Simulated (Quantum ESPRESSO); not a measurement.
**Li2O (Fm-3m): phonons by level of theory**

Wanted: the same phonon run on Li2O (Fm-3m) at several levels.

Method: DFT LDA, scalar-relativistic, plane waves, PseudoDojo norm-conserving pseudopotentials, in Quantum ESPRESSO 7.5.

**Measured values to reproduce.**

For Li2O, antifluorite (reference compound, spectrum in the supplementary information), “Metastable Cation-Disordered Niobium Tungsten Oxides as Li-ion Battery Anode Materials” (2023, arxiv:2306.08735) gives, by Raman spectroscopy: Raman mode (T2g) about 520 cm⁻¹ [reference compound quoted in passing for comparison; spectrum shown only in the …].

Most raw output is cut from this account.

## (1) Starting point

The structure is cubic, space group Fm-3m (No. 225). The conventional cell has a = 4.610 Å, b = 4.610 Å, c = 4.610 Å, α = 90.00°, β = 90.00°, γ = 90.00°. Nearest to Li lie 4 O at 2.00 Å. O has 8 Li at 2.00 Å nearest. Farther neighbours and most contacts between anions are not listed.

## (2) A first look

Before anything dear is run, a loose run with smearing shows whether this is a metal and how far the cell is from rest.

The input, probe.in:

```
&control
   calculation = 'scf'
   prefix = 'x'
   outdir = './tmp'
   pseudo_dir = './pseudo'
   tprnfor = .true.
   tstress = .true.
   verbosity = 'high'
/
&system
   ibrav = 2
   celldm(1) = 8.71163743
   nat = 3
   ntyp = 2
   ecutwfc = 84.0
   occupations = 'smearing'
   smearing = 'gaussian'
   degauss = 0.01
/
&electrons
   conv_thr = 1.0d-07
   mixing_beta = 0.7
   electron_maxstep = 100
/
ATOMIC_SPECIES
 Li      6.9400  Li.upf
 O      15.9990  O.upf
ATOMIC_POSITIONS crystal
 Li     0.750000000   0.750000000   0.750000000
 Li     0.250000000   0.250000000   0.250000000
 O      0.000000000   0.000000000   0.000000000
K_POINTS automatic
 6 6 6 0 0 0
```

Launch:

```
$ OMP_NUM_THREADS=1 mpirun -n 4 pw.x -nk 4 -in probe.in > probe.out
```

Elapsed: 1.6 s, on 4 MPI ranks of Arm Neoverse V2, shared host.

Numbers from this step:

| Property | Result |
| --- | --- |
| volume per atom | 8.164 Å³ |
| pressure | -6.388 GPa |
| gap on the k-mesh | 4.840 eV |

A gap of 4.8 eV opens on this mesh, so the crystal is taken as an insulator; the start stands at -6.4 GPa.

## (3) Relaxation

The relaxation runs at a cutoff a fifth above that of the response, since stress converges more slowly with the basis than frequencies do. Forces and stress are brought to rest with tight thresholds.

The input, relax.in:

```
&control
   calculation = 'vc-relax'
   prefix = 'x'
   outdir = './tmp'
   pseudo_dir = './pseudo'
   tprnfor = .true.
   tstress = .true.
   forc_conv_thr = 2.0d-05
   etot_conv_thr = 1.0d-07
   nstep = 40
/
&system
   ibrav = 2
   celldm(1) = 8.71163743
   nat = 3
   ntyp = 2
   ecutwfc = 101
   occupations = 'fixed'
   nbnd = 8
/
&electrons
   conv_thr = 1.0d-11
   mixing_beta = 0.7
   electron_maxstep = 100
/
&ions
/
&cell
   press_conv_thr = 0.2
/
ATOMIC_SPECIES
 Li      6.9400  Li.upf
 O      15.9990  O.upf
ATOMIC_POSITIONS crystal
 Li     0.750000000   0.750000000   0.750000000
 Li     0.250000000   0.250000000   0.250000000
 O      0.000000000   0.000000000   0.000000000
K_POINTS automatic
 10 10 10 0 0 0
```

Launch:

```
$ OMP_NUM_THREADS=1 mpirun -n 4 pw.x -nk 4 -in relax.in > relax.out
```

It took 20 s on 4 MPI ranks; 78 s of CPU time.

Relaxation path:

```tsv
step	energy less that of the first step (eV)	largest force (eV/Å)	pressure (GPa)	volume (Å³)
1	0.0000	0.0000	-6.33	24.49
2	-0.0253	0.0000	-3.95	23.71
3	-0.0389	0.0000	0.33	22.57
4	-0.0389	0.0000	-0.02	22.65
5	-0.0389	0.0000	0.00	22.65
6	-0.0389	0.0000	0.00	22.65
```

```tsv
conventional cell, symmetrised	before	after	change
a (Å)	4.610	4.491	-2.6 %
b (Å)	4.610	4.491	-2.6 %
c (Å)	4.610	4.491	-2.6 %
volume (Å³/atom)	8.16	7.55	-7.5 %
```

Final coordinates:

```
Li O
1.0
    -2.24555    0.00000    2.24555
     0.00000    2.24555    2.24555
    -2.24555    2.24555    0.00000
Li O
2 1
Direct
  0.75000 0.75000 0.75000
  0.25000 0.25000 0.25000
  0.00000 0.00000 0.00000
```

The last row of the table of steps is pw.x's closing run on a basis chosen anew for the final cell, so its energy can jump.

Numbers from this step:

- volume per atom: 7.549 Å³
- pressure: -0.001 GPa
- gap on the k-mesh: 4.984 eV

The volume changes by -7.5 % from the cell with which this run began.

## (4) Ground state

Perturbation theory inherits every error of the wavefunctions, so the threshold is set near the limit of the arithmetic. With a gap, occupations are fixed, which also allows the response to an electric field.

The input, scf.in:

```
&control
   calculation = 'scf'
   prefix = 'x'
   outdir = './tmp'
   pseudo_dir = './pseudo'
   tprnfor = .true.
   tstress = .true.
/
&system
   ibrav = 2
   celldm(1) = 8.48694085
   nat = 3
   ntyp = 2
   ecutwfc = 84.0
   occupations = 'fixed'
   nbnd = 8
/
&electrons
   conv_thr = 1.0d-12
   mixing_beta = 0.7
   electron_maxstep = 100
/
ATOMIC_SPECIES
 Li      6.9400  Li.upf
 O      15.9990  O.upf
ATOMIC_POSITIONS crystal
 Li     0.750000000   0.750000000   0.750000000
 Li     0.250000000   0.250000000   0.250000000
 O      0.000000000   0.000000000   0.000000000
K_POINTS automatic
 12 12 12 0 0 0
```

Launch:

```
$ OMP_NUM_THREADS=1 mpirun -n 4 pw.x -nk 4 -in scf.in > scf.out
```

It took 6 s on 4 MPI ranks.

This step gave:

```
pressure : -0.032 GPa
```

The cell stands at -0.032 GPa, close enough for phonons.

## (5) Zone-centre response

At q = 0 one unit cell holds all displacements; symmetry groups them into irreducible representations that are solved one by one. The response to a field gives ε∞ and the Born charges, which polar modes need.

The input, ph.in:

```
phonons
&inputph
   prefix = 'x'
   outdir = './tmp'
   fildyn = 'g.dyn'
   tr2_ph = 1.0d-18
   epsil = .true.
/
0.000000000000 0.000000000000 0.000000000000
```

Launch:

```
$ OMP_NUM_THREADS=1 mpirun -n 4 ph.x -nk 4 -in ph.in > ph.out
```

The job ended after 94 s (4 MPI ranks; 6.2 min of CPU time).

Read from the output:

* miss of the charge sum rule: 7.00e-5 e
* largest acoustic frequency at the zone centre before the sum rule: 2.5 cm⁻¹
* highest optical zone-centre mode (no LO-TO term): 562.8 cm⁻¹
* lowest optical zone-centre mode: 481.1 cm⁻¹
* mean high-frequency dielectric constant: 2.897
* largest Born charge in size (third of the trace): 1.778 e

Born charge (rows field, columns displacement), before the sum rule (e), principal values of the symmetric part by kind of site:

```tsv
atom	atoms with these values	low	middle	high	mean
Li1	2	0.89	0.89	0.89	0.89
O3	1	-1.78	-1.78	-1.78	-1.78
```

In full for O3:

```
-1.78  0.00  0.00
 0.00 -1.78  0.00
 0.00  0.00 -1.78
```

High-frequency dielectric tensor:

```
2.90 0.00 0.00
0.00 2.90 0.00
0.00 0.00 2.90
```

The acoustic modes at Γ come out as far as 2.5 cm⁻¹ from zero, where they should vanish, a small numerical error; the Born charges miss their sum rule by 7.0e-5 e, which is good.

## (6) Modes with the sum rule

A rigid shift of the crystal must cost nothing, but grids and finite bases break this; the acoustic sum rule is imposed before the matrix is diagonalised again. With Born charges the intensities follow, and the static dielectric tensor.

The input, dynmat.in:

```
&input
   fildyn = 'g.dyn'
   asr = 'simple'
   fileig = 'dynmat.eig'
   lperm = .true.
/
```

Launch:

```
$ dynmat.x -in dynmat.in > dynmat.out
```

Run time: 0.47 s. Hardware: 1 thread.

Read from the output:

* lowest optical zone-centre mode: 481.0 cm⁻¹
* mean static dielectric constant: 6.891

Unit eigenvectors of the mass-weighted matrix after the sum rule; no LO-TO term. Modes at Γ, with each element's share of the kinetic energy:

```tsv
mode	frequency (cm⁻¹)	symmetry	Li %	O %
1	0.0	acoustic	46	54
2	0.0	acoustic	46	54
3	0.0	acoustic	46	54
4	481.0	T1u	54	46
5	481.0	T1u	54	46
6	481.0	T1u	54	46
7	562.8	T2g	100	0
8	562.8	T2g	100	0
9	562.8	T2g	100	0
```

Displacements in mode 5 (481.0 cm⁻¹), the largest set to 1:
```
Li1  0.00  0.00 -1.00
Li2  0.00  0.00 -1.00
O3   0.00  0.00  0.87
```

Displacements in mode 7 (562.8 cm⁻¹), the largest set to 1:
```
Li1 -0.58  0.44  1.00
Li2  0.58 -0.44 -1.00
O3   0.00  0.00  0.00
```

Degenerate modes summed, no LO-TO term. Infrared lines, with heights relative to the strongest:

```tsv
position (cm⁻¹)	lines merged	label	IR intensity, relative
481	3	T1u	100
563	3	T2g	0.0
```

Static dielectric tensor (ions relaxed, fixed cell):

```
6.89 0.00 0.00
0.00 6.89 0.00
0.00 0.00 6.89
```

The rule moves no optical mode by more than 0.1 cm⁻¹.

## (7) The LO-TO splitting (1 0 0)

A longitudinal polar mode sets up a macroscopic field that stiffens it; the term hangs on the direction from which q goes to zero.

The input, dynmat.in:

```
&input
   fildyn = 'g.dyn'
   asr = 'simple'
   fileig = 'dynmat.eig'
   q(1) = 1.0
   q(2) = 0.0
   q(3) = 0.0
/
```

Launch:

```
$ dynmat.x -in dynmat.in > dynmat.out
```

Run time: 0.47 s. Hardware: 1 thread.

This step gave:

```
highest mode moved by the LO-TO term : 741.9 cm⁻¹
```

Zone-centre frequencies as printed; negative means imaginary. Modes:

```tsv
mode	frequency (cm⁻¹)
1	0
2	0
3	0
4	481
5	481
6	562.8
7	562.8
8	562.8
9	741.9
```

The field moves one mode, from 481 to 742 cm⁻¹; the others stay.

## (8) Relaxation, PBE, PseudoDojo NC

Each level has its own equilibrium cell, and frequencies belong to that cell.

The potential files change with the level, under the same file names as before.

This step: DFT PBE, scalar-relativistic, plane waves, PseudoDojo norm-conserving pseudopotentials (Quantum ESPRESSO 7.5).

Changes to relax.in since step 3:

```diff
@@ -13,3 +13,3 @@
    ibrav = 2
-   celldm(1) = 8.71163743
+   celldm(1) = 8.48694085
    nat = 3
```

Launch:

```
$ OMP_NUM_THREADS=1 mpirun -n 4 pw.x -nk 4 -in relax.in > relax.out
```

It took 19 s on 4 MPI ranks; 77 s of CPU time.

The steps of the relaxation:

```tsv
step	energy less that of the first step (eV)	largest force (eV/Å)	pressure (GPa)	volume (Å³)
1	0.0000	0.0000	8.17	22.65
2	-0.0357	0.0000	3.93	23.60
3	-0.0484	0.0000	0.42	24.56
4	-0.0485	0.0000	0.03	24.68
5	-0.0486	0.0000	0.00	24.69
6	-0.0486	0.0000	0.00	24.69
```

```tsv
conventional cell, symmetrised	before	after	change
a (Å)	4.491	4.622	+2.9 %
b (Å)	4.491	4.622	+2.9 %
c (Å)	4.491	4.622	+2.9 %
volume (Å³/atom)	7.55	8.23	+9.0 %
```

Final coordinates:

```
CELL_PARAMETERS angstrom
-2.31120 0.00000 2.31120
0.00000 2.31120 2.31120
-2.31120 2.31120 0.00000
ATOMIC_POSITIONS crystal
Li 0.75000 0.75000 0.75000
Li 0.25000 0.25000 0.25000
O 0.00000 0.00000 0.00000
```

This step gave:

| Property | Result |
| --- | --- |
| volume per atom | 8.230 Å³ |
| pressure | 0.002 GPa |
| gap on the k-mesh | 5.002 eV |

The volume changes by +9.0 % from the cell with which this run began.

## (9) Self-consistent run for the response, PBE, PseudoDojo NC

Changes to scf.in since step 4:

```diff
@@ -10,3 +10,3 @@
    ibrav = 2
-   celldm(1) = 8.48694085
+   celldm(1) = 8.73505399
    nat = 3
```

Launch:

```
$ OMP_NUM_THREADS=1 mpirun -n 4 pw.x -nk 4 -in scf.in > scf.out
```

Wall time 6.3 s (4 MPI ranks); 25 s of CPU time.

Read from the output:

```
pressure : -0.02800 GPa
```

## (10) Zone-centre response, PBE, PseudoDojo NC

It starts from a fresh copy of the ground state of step 9.

ph.in is that of step 5.

Launch:

```
$ OMP_NUM_THREADS=1 mpirun -n 4 ph.x -nk 4 -in ph.in > ph.out
```

Run time: 2.2 min. Hardware: 4 MPI ranks.

Numbers from this step:

```
miss of the charge sum rule                                       : 1.50e-4 e
largest acoustic frequency at the zone centre before the sum rule : 3.56 cm⁻¹
highest optical zone-centre mode (no LO-TO term)                  : 521.7 cm⁻¹
lowest optical zone-centre mode                                   : 425.8 cm⁻¹
mean high-frequency dielectric constant                           : 2.904
largest Born charge in size (third of the trace)                  : 1.812 e
```

Born charge (rows field, columns displacement), before the sum rule (e), principal values of the symmetric part by kind of site:

```tsv
atom	atoms with these values	low	middle	high	mean
Li1	2	0.91	0.91	0.91	0.91
O3	1	-1.81	-1.81	-1.81	-1.81
```

In full for O3:

```
-1.81  0.00  0.00
 0.00 -1.81  0.00
 0.00  0.00 -1.81
```

The acoustic modes at Γ come out as far as 3.6 cm⁻¹ from zero, where they should vanish, a small numerical error; the Born charges miss their sum rule by 1.5e-4 e, which is good.

## (11) Modes with the sum rule, PBE, PseudoDojo NC

The input, dynmat.in:

```
&input
   fildyn = 'g.dyn'
   asr = 'simple'
   fileig = 'dynmat.eig'
   lperm = .true.
/
```

Launch:

```
$ dynmat.x -in dynmat.in > dynmat.out
```

Wall time 0.47 s (1 thread).

Read from the output:

```
highest optical zone-centre mode (no LO-TO term) : 521.8 cm⁻¹
mean static dielectric constant                  : 7.761
```

Unit eigenvectors of the mass-weighted matrix after the sum rule; no LO-TO term. Modes at Γ, with each element's share of the kinetic energy:

```tsv
mode	frequency (cm⁻¹)	symmetry	Li %	O %
1	0.0	acoustic	46	54
2	0.0	acoustic	46	54
3	0.0	acoustic	46	54
4	425.8	T1u	54	46
5	425.8	T1u	54	46
6	425.8	T1u	54	46
7	521.8	T2g	100	0
8	521.8	T2g	100	0
9	521.8	T2g	100	0
```

Displacements in mode 5 (425.8 cm⁻¹), the largest set to 1:
```
Li1  0.00  0.00 -1.00
Li2  0.00  0.00 -1.00
O3   0.00  0.00  0.87
```

Displacements in mode 8 (521.8 cm⁻¹), the largest set to 1:
```
Li1  0.00  1.00  0.00
Li2  0.00 -1.00  0.00
O3   0.00  0.00  0.00
```

With PBE and PseudoDojo NC the highest optical mode lies at 522 cm⁻¹, -7.3 % from the first level, in a cell 9.0 % larger.

## (12) A frozen mode, PBE, PseudoDojo NC

The atoms are moved along one mode, by 0.015 Å at most in any Cartesian component, and the restoring forces give its frequency without the response code: a check of the response kernel of this functional.

The input, frozen.in:

```
&control
   calculation = 'scf'
   prefix = 'x'
   outdir = './tmp'
   pseudo_dir = './pseudo'
   tprnfor = .true.
/
&system
   ibrav = 2
   celldm(1) = 8.73505399
   nat = 3
   ntyp = 2
   ecutwfc = 84.0
   occupations = 'fixed'
   nbnd = 8
/
&electrons
   conv_thr = 1.0d-11
   mixing_beta = 0.7
   electron_maxstep = 100
/
ATOMIC_SPECIES
 Li      6.9400  Li.upf
 O      15.9990  O.upf
ATOMIC_POSITIONS crystal
 Li     0.753245073   0.753245073   0.746754927
 Li     0.246754927   0.246754927   0.253245073
 O      0.000000000   0.000000000   0.000000000
K_POINTS automatic
 12 12 12 0 0 0
```

Launch:

```
$ OMP_NUM_THREADS=1 mpirun -n 4 pw.x -nk 4 -in frozen.in > frozen.out
```

Run time: 23 s. Hardware: 4 MPI ranks.

Read from the output:

```
gap on the k-mesh              : 4.974 eV
frequency from the forces      : 521.9 cm⁻¹
frequency from linear response : 521.8 cm⁻¹
```

The forces give 521.9 cm⁻¹ against 521.8 cm⁻¹ from linear response after the sum rule.

## (13) A frozen mode, PBE, PseudoDojo NC

Changes to frozen.in since step 12:

```diff
@@ -25,5 +25,5 @@
 ATOMIC_POSITIONS crystal
- Li     0.753245073   0.753245073   0.746754927
- Li     0.246754927   0.246754927   0.253245073
- O      0.000000000   0.000000000   0.000000000
+ Li     0.755366247   0.744633753   0.751123900
+ Li     0.255366247   0.244633753   0.251123900
+ O     -0.004655491   0.004655491  -0.000975117
 K_POINTS automatic
```

Wall time 38 s (4 MPI ranks).

This step gave:

```yaml
gap_on_the_k_mesh: 5.000 eV
frequency_from_the_forces: 426.3 cm⁻¹
frequency_from_linear_response: 425.8 cm⁻¹
```

The forces give 426.3 cm⁻¹ against 425.8 cm⁻¹ from linear response after the sum rule.

## (14) Relaxing the cell and atoms, PBE+D3(BJ), GBRV ultrasoft

The potential files change with the level, under the same file names as before.

This step: DFT PBE+D3(BJ), scalar-relativistic, plane waves, GBRV ultrasoft pseudopotentials (Quantum ESPRESSO 7.5).

Changes to relax.in since step 8:

```diff
@@ -16,5 +16,9 @@
    ntyp = 2
-   ecutwfc = 101
+   ecutwfc = 54
+   ecutrho = 324.0
    occupations = 'fixed'
    nbnd = 8
+   vdw_corr = 'grimme-d3'
+   dftd3_version = 4
+   dftd3_threebody = .false.
 /
```

Launch:

```
$ OMP_NUM_THREADS=1 mpirun -n 4 pw.x -nk 4 -in relax.in > relax.out
```

Run time: 11 s. Hardware: 4 MPI ranks; 42 s of CPU time.

The steps of the relaxation:

```tsv
step	energy less that of the first step (eV)	largest force (eV/Å)	pressure (GPa)	volume (Å³)
1	0.0000	0.0000	1.96	22.65
2	-0.0021	0.0000	1.00	22.87
3	-0.0029	0.0000	0.03	23.11
4	-0.0029	0.0000	0.00	23.12
5	-0.0033	0.0000	0.01	23.12
```

```tsv
conventional cell, symmetrised	before	after	change
a (Å)	4.491	4.522	+0.7 %
b (Å)	4.491	4.522	+0.7 %
c (Å)	4.491	4.522	+0.7 %
volume (Å³/atom)	7.55	7.71	+2.1 %
```

The relaxed structure:

```xyz
3
Lattice="-2.2611 0.0000 2.2611 0.0000 2.2611 2.2611 -2.2611 2.2611 0.0000" Properties=species:S:1:pos:R:3 pbc="T T T"
Li   -3.3917    3.3917    3.3917
Li   -1.1306    1.1306    1.1306
O     0.0000    0.0000    0.0000
```

Numbers from this step:

```yaml
volume_per_atom: 7.707 Å³
pressure: 0.009 GPa
gap_on_the_k_mesh: 5.126 eV
```

The volume changes by +2.1 % from the cell with which this run began.

## (15) Ground state, PBE+D3(BJ), GBRV ultrasoft

Changes to scf.in since step 9:

```diff
@@ -10,8 +10,12 @@
    ibrav = 2
-   celldm(1) = 8.73505399
+   celldm(1) = 8.54579756
    nat = 3
    ntyp = 2
-   ecutwfc = 84.0
+   ecutwfc = 45.0
+   ecutrho = 270.0
    occupations = 'fixed'
    nbnd = 8
+   vdw_corr = 'grimme-d3'
+   dftd3_version = 4
+   dftd3_threebody = .false.
 /
```

Launch:

```
$ OMP_NUM_THREADS=1 mpirun -n 4 pw.x -nk 4 -in scf.in > scf.out
```

Run time: 3.1 s. Hardware: 4 MPI ranks; 12 s of CPU time.

This step gave:

- pressure: 0.09700 GPa

## (16) Hessian of the dispersion term, PBE+D3(BJ), GBRV ultrasoft

The dispersion term is no part of the electronic response, so its second derivatives are made apart and read by ph.x.

The input, d3hess.in:

```
&input
   prefix = 'x'
   outdir = './tmp'
   step = 0.001
/
```

Launch:

```
$ d3hess.x -in d3hess.in > d3hess.out
```

Wall time 3 s (1 thread).

## (17) Zone-centre response, PBE+D3(BJ), GBRV ultrasoft

It starts from a fresh copy of the ground state of step 15.

ph.in is that of step 10.

Launch:

```
$ OMP_NUM_THREADS=1 mpirun -n 4 ph.x -nk 4 -in ph.in > ph.out
```

Wall time 46 s (4 MPI ranks); 3.1 min of CPU time.

This step gave:

```
miss of the charge sum rule                                       : 0.01336 e
largest acoustic frequency at the zone centre before the sum rule : -16.56 cm⁻¹
highest optical zone-centre mode (no LO-TO term)                  : 560.1 cm⁻¹
lowest optical zone-centre mode                                   : 481.2 cm⁻¹
mean high-frequency dielectric constant                           : 2.894
largest Born charge in size (third of the trace)                  : 1.792 e
```

Born charge (rows field, columns displacement), before the sum rule (e), principal values of the symmetric part by kind of site:

```tsv
atom	atoms with these values	low	middle	high	mean
Li1	2	0.89	0.89	0.89	0.89
O3	1	-1.79	-1.79	-1.79	-1.79
```

In full for Li1:

```
0.89 0.00 0.00
0.00 0.89 0.00
0.00 0.00 0.89
```

The acoustic modes at Γ come out as far as 16.6 cm⁻¹ from zero, where they should vanish, a sizeable error of basis and grid; the Born charges miss their sum rule by 0.013 e, which is good.

## (18) Zone-centre analysis, PBE+D3(BJ), GBRV ultrasoft

dynmat.in is that of step 11.

Launch:

```
$ dynmat.x -in dynmat.in > dynmat.out
```

Run time: 0.47 s. Hardware: 1 thread.

This step gave:

| Property | Result |
| --- | --- |
| highest optical zone-centre mode (no LO-TO term) | 560.7 cm⁻¹ |
| lowest optical zone-centre mode | 481.6 cm⁻¹ |
| mean static dielectric constant | 6.841 |

Unit eigenvectors of the mass-weighted matrix after the sum rule; no LO-TO term. Modes at Γ, with each element's share of the kinetic energy:

```tsv
mode	frequency (cm⁻¹)	symmetry	Li %	O %
1	0.0	acoustic	46	54
2	0.0	acoustic	46	54
3	0.0	acoustic	46	54
4	481.6	T1u	54	46
5	481.6	T1u	54	46
6	481.6	T1u	54	46
7	560.7	T2g	100	0
8	560.7	T2g	100	0
9	560.7	T2g	100	0
```

With PBE+D3(BJ) and GBRV ultrasoft the highest optical mode lies at 561 cm⁻¹, -0.4 % from the first level, in a cell 2.1 % larger.

## (19) Check by a frozen phonon, PBE+D3(BJ), GBRV ultrasoft

The input, frozen.in:

```
&control
   calculation = 'scf'
   prefix = 'x'
   outdir = './tmp'
   pseudo_dir = './pseudo'
   tprnfor = .true.
/
&system
   ibrav = 2
   celldm(1) = 8.54579756
   nat = 3
   ntyp = 2
   ecutwfc = 45.0
   ecutrho = 270.0
   occupations = 'fixed'
   nbnd = 8
   vdw_corr = 'grimme-d3'
   dftd3_version = 4
   dftd3_threebody = .false.
/
&electrons
   conv_thr = 1.0d-11
   mixing_beta = 0.7
   electron_maxstep = 100
/
ATOMIC_SPECIES
 Li      6.9400  Li.upf
 O      15.9990  O.upf
ATOMIC_POSITIONS crystal
 Li     0.751149324   0.755484554   0.748715200
 Li     0.248850676   0.244515446   0.251284800
 O      0.000000000   0.000000000   0.000000000
K_POINTS automatic
 12 12 12 0 0 0
```

Launch:

```
$ OMP_NUM_THREADS=1 mpirun -n 4 pw.x -nk 4 -in frozen.in > frozen.out
```

The job ended after 28 s (4 MPI ranks).

Read from the output:

* gap on the k-mesh: 5.09 eV
* frequency from the forces: 560 cm⁻¹
* frequency from linear response: 560.7 cm⁻¹

The forces give 560.0 cm⁻¹ against 560.7 cm⁻¹ from linear response after the sum rule and 560.1 cm⁻¹ before it.

(Continued in part 2 of 3.)

[Host names and launcher messages were left out of these logs when they were recorded.]

[Logs are printed without paths, hosts, clocks, repeated set-up lines and the standing remarks that a program may print on its own settings, such as how far it seeks lower states.]

[Hosts, paths, dates, database ids (printed as entryN), source tags and the programs' standing remarks are cut or masked in the printed files.]
